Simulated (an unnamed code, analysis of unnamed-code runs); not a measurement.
# Capture and optical transitions at N3V in C (Fd-3m) (0/−1)

Aim: the energy curves of two charge states of N3V in C (Fd-3m) along the line between their structures, and what follows for transitions and capture. Model: a cell of 64 host atoms with 1 site emptied and 3 N put on sites of the host, both states relaxed beforehand.

Program: the unnamed code. Level of theory: plane-wave PAW DFT, PBE; two charge states of a defect supercell on the line between their minima, with what follows for optical transitions and capture. Results are calculated unless marked as measured.

### 1. Starting point

The cell holds 63 atoms: 60 C and 3 N. Its edges and angles: a = 7.143 Å, b = 7.143 Å, c = 7.143 Å, α = 90.0°, β = 90.0°, γ = 90.0°. It derives from C (space group Fd-3m). Nearest the centre at fractional (0.500, 0.500, 0.500): C60 at 1.69 Å, N16 at 1.69 Å, N38 at 1.69 Å, N23 at 1.69 Å, C58 at 2.51 Å, C12 at 2.51 Å, C57 at 2.51 Å, C34 at 2.51 Å. The cell carries charge −1.

Screening for the image-charge correction: ε∞ = 5.85, ε0 = 5.85, from a response run on this crystal (DFPT, PBE) at that run's own cell.

The cell's shortest repeat is 7.1 Å.

Found beforehand by place-levels on the two relaxed states: the level (0/−1) lies 2.86 eV above the valence top of a gap of 4.13 eV (PBE). Its points were sampled on a finer mesh than the zone-centre runs below, since the zone centre alone misses the host's energy in this cell.

### 2. Charge −1 at its own minimum

This point is the zero of the line: the relaxed structure of the state that holds the electron.

The input, cc0.qm1.l0/input.yaml:

```yaml
crystal:
  lattice:
    - [7.14312472, 0.0, 0.0]
    - [0.0, 7.14312472, 0.0]
    - [0.0, 0.0, 7.14312472]
  atoms:
    - { symbol: C, position: [0.00012352678, 0.00042233071, -0.00034831147] }
    - { symbol: C, position: [0.00221897334, 0.25115064145, 0.2503809267] }
    - { symbol: C, position: [0.25085234077, 0.00251590833, 0.25038141562] }
    - { symbol: C, position: [0.25085231637, 0.25115129469, 0.00174681347] }
    - { symbol: C, position: [0.12585078635, 0.1261488611, 0.12537891114] }
    - { symbol: C, position: [0.12853929698, 0.37833623153, 0.37756647001] }
    - { symbol: C, position: [0.37803741193, 0.12883774876, 0.3775658885] }
    - { symbol: C, position: [0.37803795106, 0.37833636581, 0.12806715132] }
    - { symbol: C, position: [0.00107943238, 0.00137812322, 0.50025634817] }
    - { symbol: C, position: [-0.00121625122, 0.25093552804, 0.7490096928] }
    - { symbol: C, position: [0.25063645007, -0.00091827116, 0.74900979451] }
    - { symbol: C, position: [0.25189371324, 0.25219175404, 0.5057588097] }
    - { symbol: C, position: [0.12437239656, 0.12467094117, 0.62439389881] }
    - { symbol: C, position: [0.12412133231, 0.37626858175, 0.87616372978] }
    - { symbol: C, position: [0.3759699305, 0.12441989686, 0.87616343845] }
    - { symbol: "N", position: [0.36357698339, 0.36387445288, 0.63662731469] }
    - { symbol: C, position: [0.00107815942, 0.50102716829, 0.00060672221] }
    - { symbol: C, position: [-0.00121537344, 0.74978024056, 0.25016603333] }
    - { symbol: C, position: [0.25189351231, 0.50652812968, 0.25142138225] }
    - { symbol: C, position: [0.25063684524, 0.74978010129, -0.00168789865] }
    - { symbol: C, position: [0.12437200374, 0.62516447895, 0.12390019335] }
    - { symbol: C, position: [0.12412230816, 0.87693317118, 0.37549898027] }
    - { symbol: "N", position: [0.36357652143, 0.63739599988, 0.36310403009] }
    - { symbol: C, position: [0.375970463, 0.87693346962, 0.12365028985] }
    - { symbol: C, position: [-0.00016968278, 0.5008062698, 0.50003605693] }
    - { symbol: C, position: [0.00185098234, 0.75016550916, 0.74939387403] }
    - { symbol: C, position: [0.25171308786, 0.49523701869, 0.74867128146] }
    - { symbol: C, position: [0.25171398304, 0.749440299, 0.49446735827] }
    - { symbol: C, position: [0.12849919282, 0.6229140387, 0.62214331027] }
    - { symbol: C, position: [0.12588733636, 0.87491207648, 0.87414218872] }
    - { symbol: C, position: [0.37725728591, 0.62388806446, 0.87245632629] }
    - { symbol: C, position: [0.37725802318, 0.87322555312, 0.62311799097] }
    - { symbol: C, position: [0.50072870384, 0.00137769342, 0.00060723308] }
    - { symbol: C, position: [0.50622990191, 0.25219139223, 0.25142103382] }
    - { symbol: C, position: [0.74948229841, -0.00091843873, 0.25016573001] }
    - { symbol: C, position: [0.74948205788, 0.25093560944, -0.00168917373] }
    - { symbol: C, position: [0.62486672549, 0.12467081044, 0.12390020287] }
    - { symbol: "N", position: [0.63709702796, 0.36387619916, 0.36310524396] }
    - { symbol: C, position: [0.87663524265, 0.12442014207, 0.37549872176] }
    - { symbol: C, position: [0.87663546622, 0.37626900448, 0.12365001978] }
    - { symbol: C, position: [0.50050734902, 0.00012936702, 0.50003622745] }
    - { symbol: C, position: [0.49493870946, 0.25201091835, 0.74867088557] }
    - { symbol: C, position: [0.74986585394, 0.00214845848, 0.74939430957] }
    - { symbol: C, position: [0.74914153531, 0.2520114918, 0.49446719278] }
    - { symbol: C, position: [0.62261476959, 0.12879614499, 0.62214291505] }
    - { symbol: C, position: [0.62358971555, 0.37755630076, 0.87245590203] }
    - { symbol: C, position: [0.8746133748, 0.12618644395, 0.87414072793] }
    - { symbol: C, position: [0.87292662948, 0.37755622044, 0.62311807414] }
    - { symbol: C, position: [0.50050746242, 0.50080689333, -0.0006411791] }
    - { symbol: C, position: [0.49493871793, 0.74944107822, 0.25124139505] }
    - { symbol: C, position: [0.74914247278, 0.49523807414, 0.25124147336] }
    - { symbol: C, position: [0.74986515079, 0.7501655223, 0.00137966815] }
    - { symbol: C, position: [0.6226146779, 0.6229138837, 0.12802711283] }
    - { symbol: C, position: [0.62358926272, 0.87322517298, 0.37678626178] }
    - { symbol: C, position: [0.87292702775, 0.62388787014, 0.37678562342] }
    - { symbol: C, position: [0.87461425942, 0.87491187341, 0.12541628335] }
    - { symbol: C, position: [0.50485726534, 0.74849039634, 0.74771957194] }
    - { symbol: C, position: [0.74819279418, 0.50515532613, 0.74772025317] }
    - { symbol: C, position: [0.74819137232, 0.74848953803, 0.50438401624] }
    - { symbol: C, position: [0.63636572296, 0.63666589391, 0.63589340893] }
    - { symbol: C, position: [0.62433262256, 0.87745878447, 0.87668988036] }
    - { symbol: C, position: [0.87715686396, 0.62463194226, 0.87668556576] }
    - { symbol: C, position: [0.87716024304, 0.87745737268, 0.62386000624] }
  host:
    repeats: [2, 2, 2]
    atoms:
      - { symbol: C, position: [0.0, 0.0, 0.0] }
      - { symbol: C, position: [0.0, 0.5, 0.5] }
      # ... 6 more atoms of the perfect host
total_charge: -1
basis:
  ecutwfc: 420
  xc_grid: 2
hamiltonian:
  xc: pbe
kpoints:
  mp_grid: { grid: [1, 1, 1] }
scf:
  occupations: { method: fermi_dirac, width: 0.01 }
  max_iter: 80
output:
  forces: true
  charged_corrections:
    epsilon: 5.85
    static_epsilon: 5.85
    defect_position: [0.5, 0.5, 0.5]
  eigenvalues: true
checkpoint:
  read: "../qm1.relax_smeared.run"
  write: "../cc0.qm1.l0.run"
  compress: false
  write_wavefunctions: false
  write_every: 100000
```

Launch:

```bash
dft run input.yaml --threads 4 --pin off --max-ram 8478MiB --backend cpu --events-out ev --progress --plain --runs-dir out
```

Numbers of over 12 decimals in the logs are rounded to 6 here.

What it wrote:

```text
[... repeated set-up lines and file paths are left out, and long positions are rounded to six places ...]
Warning: the atoms were moved onto the symmetric positions of the space group found under crystal.symmetry.tolerance 1.0e-5 (fractional; [...]
Warning: checkpoint.read: the run can stay near the saved state's solution: 9 site(s) moved relative to the saved geometry (max |Δs| = 2.407e-6 fractional); [...]
Engine: dft, aarch64-unknown-linux-gnu
Pseudopotentials: kind: paw
Pseudopotential: C, paw, valence charge 4, recommended cutoff 420 eV (normal), C.paw
Pseudopotential: N, paw, valence charge 5, recommended cutoff 420 eV (normal), N.paw
Functional definition: PBE
  parameter kappa = 0.804
  parameter beta = 0.066725
  exchange = pbe_x(kappa = kappa, mu = beta*pi^2/3)
  correlation = pbe_c(beta = beta)
Crystal: 63 atoms, lattice volume = 364.472 Å³
Basis set: ecut = 420 eV, 7123 PW (Γ), exchange–correlation on 96×96×96 points (8 copies of the dense FFT grid, shifted against one another)
Bands: 191, of which v1, the nominal top of the filled ones, is band 128 counted from 1 (127 counted from 0)
Symmetry: 6 space group operations
Space group: R3m (ITA 160), of the structure as read, at distance tolerance 7.1e-5 Å
k-points: 1
Non-local potential: C, projectors of the file, l = 0: 2, l = 1: 2, l = 2: 1
Non-local potential: N, projectors of the file, l = 0: 2, l = 1: 2, l = 2: 1
PAW form: soft (Blöchl's): semilocal exchange-correlation on the pseudo side does not see the compensation charge
PAW one-centre angular grid: C, 110 points (default); XC on 64 Gauss nodes
PAW one-centre angular grid: N, 110 points (default); XC on 64 Gauss nodes
Initial density: read from a saved state, or passed on in memory by an earlier SCF of this step, an earlier step, the calling program or the single point that the run made first, carried with its atoms to this geometry
Initial wavefunctions: pseudopotential atomic-orbital guess
Functional: x = pbe(κ = 0.804, μ = 0.219515), c = pbe(β = 0.066725)
iter 1 solved again at ethr=6.48e-8 eV; its pass at ethr=3.10e-3 eV (dr2=1.66e-4 eV) is discarded
SCF iter   1: F=—  HF=-16174.902790 eV  |F-HF|=—  |Δ(HF+E_count)|=         —  Δρ=3.32e-6  dr2=1.92e-8  ethr=6.48e-8  ⟨swp⟩=19.0  Hψ=2179  notcnv=0  defer=4
eigensolver tolerance schedule: the retry pair's looser diagonalisation over-reported the residual by 8627.64 of it (diagonalisation noise at 0.22 of the residual, at the tolerance the schedule requests for it); [...]
preconditioner: auto → Resta (q_TF=auto, 2.572 Å⁻¹)  ε∞=4.3  [insulator: Δε(μ)=1.519 eV  Ē_g=17.058 eV  σ=0.010 eV  W_gap=1.00  n_scr=92 (ndim 8)  ℏωp=31.1 eV  f_vac=0.000  D(μ)=0.00/eV (n_scr^D=0)  ε∞_Penn≈4.3]
SCF iter   2: F=—  HF=-16174.904478 eV  |F-HF|=—  |Δ(HF+E_count)|=   1.69e-3  Δρ=1.74e-6  dr2=5.65e-9  ethr=7.52e-12  ⟨swp⟩=13.0  Hψ=1042  notcnv=0
SCF iter   3: F=-16174.904478 eV  HF=-16174.904478 eV  |F-HF|=4.87e-10  |Δ(HF+E_count)|=   1.60e-9  Δρ=8.01e-7  dr2=1.43e-9  ethr=2.21e-12  ⟨swp⟩=1.0  Hψ=422  notcnv=0
SCF 1 converged in 3 iterations: F = -16174.904478 eV  dr2 = 1.43e-9
  greatest PAW one-centre occupation: 0.778 electrons in one spin orbital (limit 2), on the N atom at site 37 (counted from 0), in its partial waves of l = 0
SCF converged after 3 iterations
Free energy (F): -16174.904478 eV
Harris-Foulkes:  -16174.904478 eV  (|F-HF|=4.87e-10)
Internal energy: -16174.904478 eV  (E = F + TS)
E sigma→0 (E₀):  -16174.904478 eV
Fermi energy:    16.329138 eV
--- Per-component energies (eV) ---
  E_band       = 1024.963440
  E_kinetic    = 5967.790158
  E_local      = -4375.263984  (includes V_loc(G=0)·N_el)
  E_nonlocal   = 1735.796446
  E_hartree    = 1011.843258
  E_xc         = -3108.919326
  E_vxc        = -3865.340705  (∫ρ·V_xc dr)
  E_paw        = -6338.998817  (= ΣΔE_a)
  E_vpaw       = -461.705706  (= ΣTr[D̂ρ^β])
  E_aug_tail   = 0.000874  (compensation charges beyond the density's cutoff)
  E_ewald      = -11067.153087
  E_smearing   = -0.000000  (= −TS)
  E_closure    = 0.000000  (closes the sum)
  E_deformation_potential = -21.038218  (in the stress; not in F)
  Σ components = -16174.904478   (vs F -16174.904478, Δ=0.00e0)
--- Forces (eV/Å), atoms counted from 1 ---
  atom   1  C     -0.00015859    -0.00015859    -0.00015859
  atom   2  C      0.00003936     0.00003802     0.00003802
  [... 9 atoms left out ...]
  atom  12  C     -0.00030178    -0.00030178     0.00038120
  [... 3 atoms left out ...]
  atom  16  N     -0.00014991    -0.00014991     0.00028487
  [... 6 atoms left out ...]
  atom  23  N     -0.00014991     0.00028487    -0.00014991
  [... 10 atoms left out ...]
  atom  34  C      0.00038120    -0.00030178    -0.00030178
  [... 3 atoms left out ...]
  atom  38  N      0.00028487    -0.00014991    -0.00014991
  [... 3 atoms left out ...]
  atom  42  C     -0.00094557    -0.00007428    -0.00008913
  [... 14 atoms left out ...]
  atom  57  C      0.00048401     0.00010421     0.00010421
  atom  58  C      0.00010421     0.00048401     0.00010421
  atom  59  C      0.00010421     0.00010421     0.00048401
  atom  60  C     -0.00236462    -0.00236462    -0.00236462
  [... 3 atoms left out ...]
  max |Σ_I F_I| component: 1.10e-6 eV/Å
--- Charged-cell corrections in eV (Makov–Payne, q = -1.000 e, ε = 5.850) ---
  F (periodic)     = -16174.904478  (uncorrected; the corrections below are reported, never added to it)
  E_corr1          = +0.488858  (monopole, q²α_M/2εL)
  F Makov-Payne    = -16174.415620  (F + E_corr1; no measured alignment; for a localised charge, not one spread in a band: unchecked)
  no potential alignment in this run, which stands beside a crystal: run the host's input off dft write-host-input, and read the two finished runs by dft place-levels (neither reads a slab, a wire or a sheet, whose cell leaves a vacuum)
--- Band table (eV) ---
  k-point 0: bands = ["-8.8085", "-7.2126", "-7.2126", "-6.7129", [... 183 left out ...] "23.4178", "23.4178", "23.4650", "23.5972"]
```

It took 3.8 s on 4 threads of Arm Neoverse V2, shared host; peak memory 0.48 GiB.

In the SCF lines HF is the Harris–Foulkes energy and dr2 the Hartree energy of the density residual, in eV; the loop may stop once dr2 is under the threshold and the program's other checks hold. Hψ counts applications of the Hamiltonian.

### 3. Points between and beyond the minima

To see how much energy the lattice takes up, both states are solved on one line of structures that joins their minima and runs past them.

Structures on the straight line R(λ) = R₀ + λ (R₁ − R₀), with the centre of mass held: λ = 0 is the minimum of charge −1, λ = 1 that of charge 0. Each run starts from a saved state.

One of them, charge 0, moment 1, at λ = -1:

cc0.q0_M1.lm1/input.yaml differs from cc0.qm1.l0/input.yaml in the positions (at λ = -1) and in:

```yaml
magnetization:
  spin_polarized: true
  initial_magnetization: 1
  spin_locking: { lock_magnetization: hard }
output:
  forces: true
  charged_corrections:
    epsilon: 5.85
    static_epsilon: 5.85
    defect_position: [0.5, 0.5, 0.5]
checkpoint:
  read: "../q0_M1.relax_smeared.run"
  write: "../cc0.q0_M1.lm1.run"
  compress: false
  write_wavefunctions: false
  write_every: 100000
```

Left out against it: total_charge.

What it wrote:

```text
[...]
Warning: at least one further symmetry operation maps every atom of the structure, as the run holds it, onto an atom to within 2.43e-5 (fractional), and is not used: no operation is sought that the atoms, as the run holds them, miss by more than 2.00e-5, [...]
[...]
Crystal: 63 atoms, lattice volume = 364.472 Å³
[...]
[... 1 atom left out ...]
  atom  44  C      0.13384802    -0.23940559     0.00924472
  [... 12 atoms left out ...]
  atom  57  C     -2.53931176     0.38265008     0.38268276
  atom  58  C      0.38266022    -2.53806359     0.38266022
  atom  59  C      0.38268276     0.38265008    -2.53931176
  atom  60  C      0.65818837     0.65549006     0.65818837
  [... 3 atoms left out ...]
  max |Σ_I F_I| component: 2.58e-5 eV/Å
--- Band table (eV) ---
[...]
[key lines of the parts left out:]
SCF converged after 8 iterations
Magnetization: 1.0000 μB (128.0000 up, 127.0000 down)
Free energy (F): -16190.005598 eV
Fermi energy:    14.421329 (↑ 15.504534, ↓ 14.229375) eV
```

Elapsed: 6.8 s, on 4 threads; peak memory 0.65 GiB.

One of them, charge −1, at λ = -1:

The input cc0.qm1.lm1/input.yaml has the atoms of cc0.q0_M1.lm1/input.yaml; these sections differ:

```yaml
total_charge: -1
checkpoint:
  read: "../qm1.relax_smeared.run"
  write: "../cc0.qm1.lm1.run"
  compress: false
  write_wavefunctions: false
  write_every: 100000
```

Left out against it: magnetization.

What it wrote:

```text
[...]
Crystal: 63 atoms, lattice volume = 364.472 Å³
Basis set: ecut = 420 eV, 7123 PW (Γ), exchange–correlation on 96×96×96 points (8 copies of the dense FFT grid, shifted against one another)
Bands: 191, of which v1, the nominal top of the filled ones, is band 128 counted from 1 (127 counted from 0)
Symmetry: 2 space group operations
[...]
k-points: 1
[...]
atom  57  C     -1.27381126     0.21768174     0.21764970
  atom  58  C      0.21781133    -1.27252616     0.21781133
  atom  59  C      0.21764970     0.21768174    -1.27381126
  atom  60  C      0.25937672     0.25687847     0.25937672
  [... 3 atoms left out ...]
  max |Σ_I F_I| component: 9.02e-5 eV/Å
--- Charged-cell corrections in eV (Makov–Payne, q = -1.000 e, ε = 5.850) ---
[...]
E_corr1          = +0.488858  (monopole, q²α_M/2εL)
[...]
--- Band table (eV) ---
[...]
[key lines of the parts left out:]
SCF converged after 6 iterations
Free energy (F): -16174.814892 eV
Fermi energy:    16.259513 eV
```

Wall time 4 s (4 threads); peak memory 0.48 GiB; 9.2 s of CPU time.

Energies over each state's lowest point (eV):

| λ | Q (amu½ Å) | charge 0, moment 1 | charge −1 |
| --- | --- | --- | --- |
| -1 | -0.268 | 0.3660 | 0.0896 |
| -0.5 | -0.134 | 0.2050 | 0.0222 |
| 0 | 0.000 | 0.0908 | 0.0000 |
| 0.25 | 0.067 | 0.0510 | 0.0056 |
| 0.5 | 0.134 | 0.0226 | 0.0220 |
| 0.75 | 0.201 | 0.0057 | 0.0493 |
| 1 | 0.268 | 0.0000 | 0.0873 |
| 1.5 | 0.402 | 0.0223 | 0.1945 |
| 2 | 0.535 | 0.0887 | 0.3423 |

The 18 points took 95 s together, 5.2 s each at the median.

On a common scale the upper curve is charge 0 with an electron at the conduction bottom, so its minimum is set 1.26 eV (gap less level) over that of charge −1.

### 4. The curves put together

Each curve is fitted by a parabola E = ½ Ω² Q² through its own minimum; ħΩ is the phonon energy of the one effective mode and S = relaxation energy / ħΩ its Huang–Rhys factor.

ΔQ = 0.268 amu½ Å, ΔR = 0.076 Å, so the mode's mass is 12.4 amu.

| state | ħΩ (meV) | relaxation energy (eV) | S | largest miss of the parabola (meV) |
| --- | --- | --- | --- | --- |
| charge 0, moment 1 | 103.2 | 0.091 | 0.88 | 2.6 |
| charge −1 | 100.2 | 0.087 | 0.87 | 3.5 |

Move from the lower to the upper state's minimum by atom:

| atom | x (Å) | y (Å) | z (Å) | size |
| --- | --- | --- | --- | --- |
| C57 | -0.0280 | 0.0020 | 0.0020 | 0.0281 |
| C59 | 0.0020 | 0.0020 | -0.0280 | 0.0281 |
| C58 | 0.0020 | -0.0280 | 0.0020 | 0.0281 |
| C60 | 0.0120 | 0.0120 | 0.0120 | 0.0208 |
| N38 | 0.0020 | 0.0130 | 0.0130 | 0.0185 |
| N16 | 0.0130 | 0.0130 | 0.0020 | 0.0185 |
| N23 | 0.0130 | 0.0020 | 0.0130 | 0.0185 |
| C54 | -0.0020 | 0.0050 | -0.0080 | 0.0096 |
| C55 | 0.0050 | -0.0020 | -0.0080 | 0.0096 |
| C32 | -0.0080 | 0.0050 | -0.0020 | 0.0096 |
| C46 | -0.0020 | -0.0080 | 0.0050 | 0.0096 |
| C48 | 0.0050 | -0.0080 | -0.0020 | 0.0096 |

[end of part 1 of 3]

[Logs are printed without paths, hosts, clocks, repeated set-up lines and the standing remarks that a program may print on its own settings, such as how far it seeks lower states.]

[Hosts, paths, dates, database ids (printed as entryN), source tags and the programs' standing remarks are cut or masked in the printed files.]

[For some hosts the program warned that the k-mesh of the response run may be too coarse for force constants and the static dielectric constant; such warnings are not shown here.]
